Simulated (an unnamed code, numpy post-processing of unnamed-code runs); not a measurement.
# Pisarenko plot of n-type cubic HfO₂ at 300 K: slope, density-of-states mass and |S| at two heavier dopings

I have computed Seebeck coefficients for n-type HfO₂ in the cubic fluorite phase, from a Boltzmann calculation with a constant relaxation time. Before using them I want to know whether they behave like those of a simple band. If they do, a plot of $|S|$ against $\ln n$ yields a density-of-states mass, and a few moderate dopings should predict heavier ones. I fit four dopings and withhold two.

Pure HfO₂ is monoclinic at room temperature, so this is a check on a calculated polymorph, not on the usual samples. Starting structures of one or more of the runs came from the Crystallography Open Database.

## From the Boltzmann equation to a straight line

With energies measured from the band edge, $\varepsilon=E/k_BT$ and $\eta=\mu/k_BT$, the Boltzmann equation gives

$$|S|=\frac{k_B}{e}\,\frac{\int\Sigma(\varepsilon)(\varepsilon-\eta)(-f')\,d\varepsilon}{\int\Sigma(\varepsilon)(-f')\,d\varepsilon},\qquad \Sigma\propto\tau v^2g .$$

I take the band as parabolic, so $v^2\propto\varepsilon$ and $g\propto\varepsilon^{1/2}$. With $\tau$ constant, $\Sigma\propto\varepsilon^{3/2}$. Integration by parts gives $\int\varepsilon^{s}(-f')\,d\varepsilon=sF_{s-1}(\eta)$, where $F_j=\int_0^\infty t^j\,dt/(e^{t-\eta}+1)$. Hence

$$|S|=\frac{k_B}{e}\left[\frac53\frac{F_{3/2}(\eta)}{F_{1/2}(\eta)}-\eta\right].$$

Counting electrons in the same band gives

$$n=\frac{4\pi(2m_dk_BT)^{3/2}}{h^3}F_{1/2}(\eta)=N\frac{2}{\sqrt\pi}F_{1/2}(\eta),\qquad N=2\left(\frac{2\pi m_dk_BT}{h^2}\right)^{3/2}.$$

I assume rigid bands and fully ionised dopants, leave out phonon drag, and drop the negative sign of $S$.

For small $z=e^\eta$ I expand the Fermi function in powers of $ze^{-t}$ and integrate term by term:

$$F_j=\Gamma(j+1)\left[z-\frac{z^2}{2^{j+1}}+\dots\right].$$

The first term alone gives $F_{3/2}/F_{1/2}=3/2$ and $\eta=\ln(n/N)$, so

$$|S|=\frac{k_B}{e}\left[\frac52-\ln\frac nN\right].$$

This is a line in $\ln n$ with slope $-k_B/e$, whatever the mass.

To keep the next term I write $x=n/N=z-z^2/\sqrt8$. Inversion gives $\eta=\ln x+x/\sqrt8$. The ratio term becomes

$$\frac53\frac{F_{3/2}}{F_{1/2}}=\frac52\,\frac{1-x/2^{5/2}}{1-x/2^{3/2}}\simeq\frac52\left(1+\frac{x}{2^{5/2}}\right),$$

and therefore

$$|S|=\frac{k_B}{e}\left[\frac52-\ln x+cx\right],\qquad c=\frac{5}{2^{7/2}}-\frac1{\sqrt8}=2^{-7/2}=0.0884 .$$

| quantity | symbol | value | unit | origin |
| --- | --- | --- | --- | --- |
| temperature | $T$ | 300 | K | setting of the series |
| first withheld doping | $n_1^*$ | 1.0×10²⁰ | cm⁻³ | setting of the series |
| second withheld doping | $n_2^*$ | 3.0×10²⁰ | cm⁻³ | setting of the series |
| ∣S∣ at the lightest fitted doping, 1×10¹⁸ cm⁻³ | $∣S_0∣$ | 580.4 | µV/K | computed [1] |

[1] Computed: unnamed-code runs, post-processed, DFT PBE, spin-orbit coupling, plane waves, PAW.

Constants: $k_B$ = 8.6173×10⁻⁵ eV/K; $m_0$ = 9.1094×10⁻³¹ kg; $h$ = 6.6261×10⁻³⁴ J s; $k_B$ = 1.3806×10⁻²³ J/K.

## The fitted line

With $X=\ln(n/10^{18}\,\mathrm{cm^{-3}})$, the least-squares sums are as follows.

Fitted rows, X = ln(n/10¹⁸ cm⁻³); u = X less its mean, w = |S| less its mean; the sums of the last two columns are S_xx and S_xy (computed: unnamed-code runs, post-processed, DFT PBE, spin-orbit coupling, plane waves, PAW):

| n (cm⁻³) | X | ∣S∣ (µV/K) | u | w | u² | u·w |
| --- | --- | --- | --- | --- | --- | --- |
| 1×10¹⁸ | 0.000 | 580.4 | −1.7007 | 145.13 | 2.8924 | −246.82 |
| 3×10¹⁸ | 1.099 | 486.0 | −0.6017 | 50.73 | 0.3620 | −30.52 |
| 1×10¹⁹ | 2.303 | 383.3 | 0.6023 | −51.97 | 0.3628 | −31.30 |
| 3×10¹⁹ | 3.401 | 291.4 | 1.7003 | −143.87 | 2.8910 | −244.62 |
| sum | 6.803 | 1741.1 |  |  | 6.5082 | −553.26 |
| mean | 1.7007 | 435.27 |  |  |  |  |

$$b=\frac{S_{xy}}{S_{xx}}=\frac{-553.26}{6.5082}=-85.01\ \mathrm{\mu V/K}$$

$$a=\bar Y-b\bar X=435.27+85.01\times1.7007=579.85\ \mathrm{\mu V/K}$$

Residuals of the line, |S| less (intercept + slope × X) (arithmetic):

| X | ∣S∣ | line | residual |
| --- | --- | --- | --- |
| 0.000 | 580.4 | 579.85 | 0.55 |
| 1.099 | 486.0 | 486.42 | −0.42 |
| 2.303 | 383.3 | 384.07 | −0.77 |
| 3.401 | 291.4 | 290.73 | 0.67 |

The root of the summed squared residuals over $4-2=2$ degrees of freedom is $s=0.87\ \mathrm{\mu V/K}$. The signs run plus, minus, minus, plus: this is curvature, not noise, and $+cx$ bends the plot in that direction.

The universal slope has the size

$$\frac{k_B}{e}=8.6173\times10^{-5}\ \mathrm{V/K}\times10^6\ \mathrm{\mu V/V}=86.17\ \mathrm{\mu V/K}.$$

## The mass

I use the lightest fitted row itself instead of the intercept, because the limiting law holds best there:

$$N=10^{18}\exp\left(\frac{580.4}{86.17}-2.5\right)=6.91\times10^{19}\ \mathrm{cm^{-3}}.$$

Solving the definition of $N$ for the mass, with $10^6$ converting cm⁻³ to m⁻³ and $2\pi k_BT=2.602\times10^{-20}$ J,

$$\frac{m_d}{m_0}=\frac{(6.91\times10^{19}\times10^6/2)^{2/3}\,(6.6261\times10^{-34})^2}{2.602\times10^{-20}\times9.1094\times10^{-31}}=1.96 .$$

This mass counts all equivalent valleys together. The same recipe on each row gives a test of the limit.

Mass that the same recipe gives from each fitted row (a rise at the heaviest rows holds the degeneracy that the recipe omits) (arithmetic):

| n (cm⁻³) | m_d (m₀) |
| --- | --- |
| 1×10¹⁸ | 1.96 |
| 3×10¹⁸ | 1.97 |
| 1×10¹⁹ | 1.98 |
| 3×10¹⁹ | 2.03 |

At the heaviest row $x$ is about 0.4, so the omitted $cx$ is about 0.04. Since $m_d\propto N^{2/3}$, this raises the apparent mass by nearly 3 %, which is most of the drift.

The same term makes the local slope $-(k_B/e)(1-cx)$. Averaged over the fitted range, the reduction is about 1 %, which accounts for most of the difference between the fitted slope and $k_B/e$.

## The withheld dopings

At $1.0\times10^{20}\ \mathrm{cm^{-3}}$ the line gives

$$|S_1|_{\rm line}=579.85-85.01\ln(100)=188.4\ \mathrm{\mu V/K}.$$

With $n_1^*/N=1.447$, the degeneracy term gives

$$|S_1|_{\rm corr}=86.17\,(2.5-0.3696+0.1279)=194.6\ \mathrm{\mu V/K}.$$

At $3.0\times10^{20}\ \mathrm{cm^{-3}}$,

$$|S_2|_{\rm line}=579.85-85.01\ln(300)=95.0\ \mathrm{\mu V/K},$$

$$x_2=\frac{3.0\times10^{20}}{6.91\times10^{19}}=4.34,$$

$$|S_2|_{\rm corr}=86.17\,(2.5-1.468+0.0884\times4.34)=122\ \mathrm{\mu V/K}.$$

An expansion for small $x$ has no obvious right to be used at $x_2$, so I check it against the full integrals. I solve $(2/\sqrt\pi)F_{1/2}(\eta)=4.34$ by root search, with the integral done by quadrature, and find $\eta_2=2.92$.

Fermi integrals at that η (arithmetic):

| j | F_j(η) |
| --- | --- |
| 1/2 | 3.847 |
| 3/2 | 9.884 |

$$|S_2|_{\rm par}=86.17\left(\frac53\times\frac{9.884}{3.847}-2.92\right)=117\ \mathrm{\mu V/K}$$

The truncated formula is thus 5 µV/K too high for its own parabolic band. The next omitted term goes as $x^2$, so at the first withheld doping the excess should be only about half a µV/K.

## Beyond both ends

Further members of the series, neither fitted nor withheld (lighter or heavier dopings) (computed: unnamed-code runs, post-processed, DFT PBE, spin-orbit coupling, plane waves, PAW):

| n (cm⁻³) | ∣S∣ (µV/K) |
| --- | --- |
| 1×10¹⁷ | 778.7 |
| 1×10²¹ | 76.2 |

From $10^{17}$ to $10^{18}\ \mathrm{cm^{-3}}$, $|S|$ falls from 778.7 to 580.4 µV/K, or about 86 µV/K per unit of $\ln n$. This is the universal slope, as it must be: far from degeneracy, rigid bands with a constant relaxation time give it for any band shape. It confirms that the limit is reached, not that the band is parabolic.

At the heavy end both short formulas fail. The fitted line reaches zero at $X=579.85/85.01=6.82$, just below $10^{21}\ \mathrm{cm^{-3}}$. The corrected formula has a minimum at $x=1/c$, about 11, and then rises, which a parabolic band doesn't do.

| step | symbol | value | unit |
| --- | --- | --- | --- |
| slope | $b$ | −85.01 | µV/K |
| intercept, ∣S∣ at 10¹⁸ cm⁻³ on the line | $a$ | 579.85 | µV/K |
| scatter about the line | $s$ | 0.87 | µV/K |
| k_B/e | $k_B/e$ | 86.17 | µV/K |
| effective density of states from that row, where the limit law holds best | $N$ | 6.91×10¹⁹ | cm⁻³ |
| density-of-states mass, all valleys together | $m_d$ | 1.96 | m₀ |
| predicted ∣S∣ at the first withheld doping, fitted line | $∣S_1∣_{\rm line}$ | 188.4 | µV/K |
| the same with the degeneracy term | $∣S_1∣_{\rm corr}$ | 194.6 | µV/K |
| n/N at the second withheld doping | $x_2$ | 4.34 | – |
| predicted ∣S∣ there, fitted line | $∣S_2∣_{\rm line}$ | 95.0 | µV/K |
| the same with the degeneracy term | $∣S_2∣_{\rm corr}$ | 122 | µV/K |
| reduced Fermi level of a parabolic band there | $\eta_2$ | 2.92 | – |
| ∣S∣ of a parabolic band with the full integrals | $∣S_2∣_{\rm par}$ | 117 | µV/K |

| quantity | estimate | reference | unit | estimate less reference |
| --- | --- | --- | --- | --- |
| ∣S∣ at 1×10²⁰ cm⁻³, fitted line | 188.4 | 197.2 (a) | µV/K | −8.8 (−4.5 %) |
| the same, with the degeneracy term | 194.6 | 197.2 (a) | µV/K | −2.6 (−1.3 %) |
| ∣S∣ at 3×10²⁰ cm⁻³, fitted line | 95.0 | 127 (a) | µV/K | −32.0 (−25 %) |
| the same, with the degeneracy term | 122 | 127 (a) | µV/K | −5.0 (−3.9 %) |
| the same, parabolic band with the full integrals | 117 | 127 (a) | µV/K | −10 (−7.9 %) |
| size of the slope: k_B/e against the fitted one | 86.17 | 85.01 (b) | µV/K | +1.2 (+1.4 %) |
| density-of-states mass, against the value from the integrated density of states at 300 K | 1.96 | 1.92 (c) | m₀ | +0.040 (+2.1 %) |

(a) Full calculation of the withheld doping, by unnamed-code runs, post-processed, DFT PBE, spin-orbit coupling, plane waves, PAW.

(b) The fit above.

(c) Full calculation, as in [1].

## What the comparison says

The references for $|S|$ are the withheld members of the same computed series, at PBE level with spin-orbit coupling. They test the parabolic law, not PBE or the constant relaxation time.

The line falls short at both dopings, as neglected degeneracy requires. The correction removes most of the miss at the first. At the second, its apparent success is partly luck: truncation pushes the estimate up, towards a reference that lies above the true parabolic value. The miss that describes the band is the 10 µV/K of the full integrals.

Its sign argues for more states higher up than a parabola has, from non-parabolicity or from further valleys or bands. The full calculation bears this out: at $10^{21}\ \mathrm{cm^{-3}}$ its Fermi level lies roughly one $k_BT$ below that of the parabolic band. At the second withheld doping the Fermi level is lower by less than $0.1\,k_BT$, which explains only a small part of the miss. The larger part comes from $\Sigma$, which rises faster with energy than $\varepsilon^{3/2}$ and so raises the mean transport energy. Which feature of the bands is responsible I can't tell from this plot.

The mass from $|S|$ exceeds the state-counting mass by 2.1 %. That corresponds to a mean transport energy only about $0.03\,k_BT$ above the parabolic $\frac52k_BT$, so near the band edge the simple model is good.

## The limiting input

Everything hangs on $|S_0|$, through

$$m_d\propto\exp\left(\frac{2e|S_0|}{3k_B}\right).$$

An error of 1 µV/K changes the mass by about 0.8 %. The predictions with the degeneracy term move by $1-cx$ times the error in $|S_0|$, about 0.9 of it at the first withheld doping and 0.6 at the second.

Rounding of $|S_0|$ is harmless; its physical content is not. If the PBE mass is wrong by a rough 10 %, $|S_0|$ is wrong by about 13 µV/K. Scattering matters more for a real crystal: acoustic phonons would replace the constant 5/2 by 2, and ionised impurities by 4. The non-degenerate line would shift by about −40 or +130 µV/K with its slope unchanged. Reading a measured $|S|$ with 2 instead of 5/2 would multiply the inferred mass by about 1.4, and with 4 by about 0.4.

For this computed band, then, I trust the mass to a few per cent and the corrected formula up to about $10^{20}\ \mathrm{cm^{-3}}$. For a measured sample I would want the scattering mechanism first.

Wall times in the study that this comes from, which may hold more runs than are used here (unnamed code, HfO2, 3 atoms, cutoff 420 eV), all on 2 threads of Arm Neoverse V2, shared host:

| run | level | k-mesh | dense mesh | runs | wall time |
| --- | --- | --- | --- | --- | --- |
| relaxation of atoms and states at listed k-points | LDA | 6×6×6 | – | 2 | 2.3 to 2.6 s each |
| SCF | PBE, spin-orbit | 8×8×8 | – | 1 | 4.2 s |
| SCF, dense-mesh levels and bands, from a saved state | PBE, spin-orbit | 8×8×8 | 18×18×18 | 1 | 41 s |
